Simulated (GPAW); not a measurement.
Two runs on GaS (R-3m).

```xyz
4
Lattice="1.8018 1.0403 7.9893 -1.8018 1.0403 7.9893 0.0000 -2.0806 7.9893" Properties=species:S:1:pos:R:3 pbc="T T T"
Ga    0.0000    0.0000   22.7498
Ga    0.0000    0.0000    1.2181
S     0.0000    0.0000    5.7056
S     0.0000    0.0000   18.2623
```

The cell and positions are those that the Materials Project relaxed with its own functionals (PBE, PBE+U or r2SCAN), kept fixed.

The first (GPAW, G0W0 on LDA, PAW, 4×4×4 mesh, 140 bands, screening to 78 eV, Godby-Needs plasmon pole) moved the gap on the mesh from 1.46 eV to 2.92 eV.

Q: What gap does the second give (GPAW, one-shot HSE06 on LDA, PAW, 4×4×4 mesh, static)?

2.56 eV, that is −0.36 eV from the first. A hybrid holds a fixed share of exchange, and no screening is computed.

Wall times in the study that this comes from, which may hold more runs than are used here (GPAW, GaS, 4 atoms, cutoff 450 eV), all on 4 MPI ranks of Arm Neoverse V1, shared host:

| run | level | k-mesh | bands | screening cutoff | frequencies | wall time |
| --- | --- | --- | --- | --- | --- | --- |
| SCF | LDA | 8×8×8 | – | – | – | 44 s |
| states at fixed density | LDA | 4×4×4 | 312 | – | – | 55 s |
| G0W0 | LDA | 4×4×4 | 140 | 78 eV | plasmon pole | 4.2 min |
| hybrid levels | HSE06 on LDA | 4×4×4 | – | – | – | 5.2 s |

Each time is that of one step. Some steps read the files of earlier runs, which need not all be listed here.

[Paths, hosts, dates, memory and timing lines, banners, echoed tables and standing remarks are left out of the program output.]

[Logs are printed without paths, hosts, clocks, repeated set-up lines and the standing remarks that a program may print on its own settings, such as how far it seeks lower states.]

[Runs of the session that timed out or met a known fault of the program may be left out.]

[Hosts, paths, dates, database ids (printed as entryN), source tags and the programs' standing remarks are cut or masked in the printed files.]
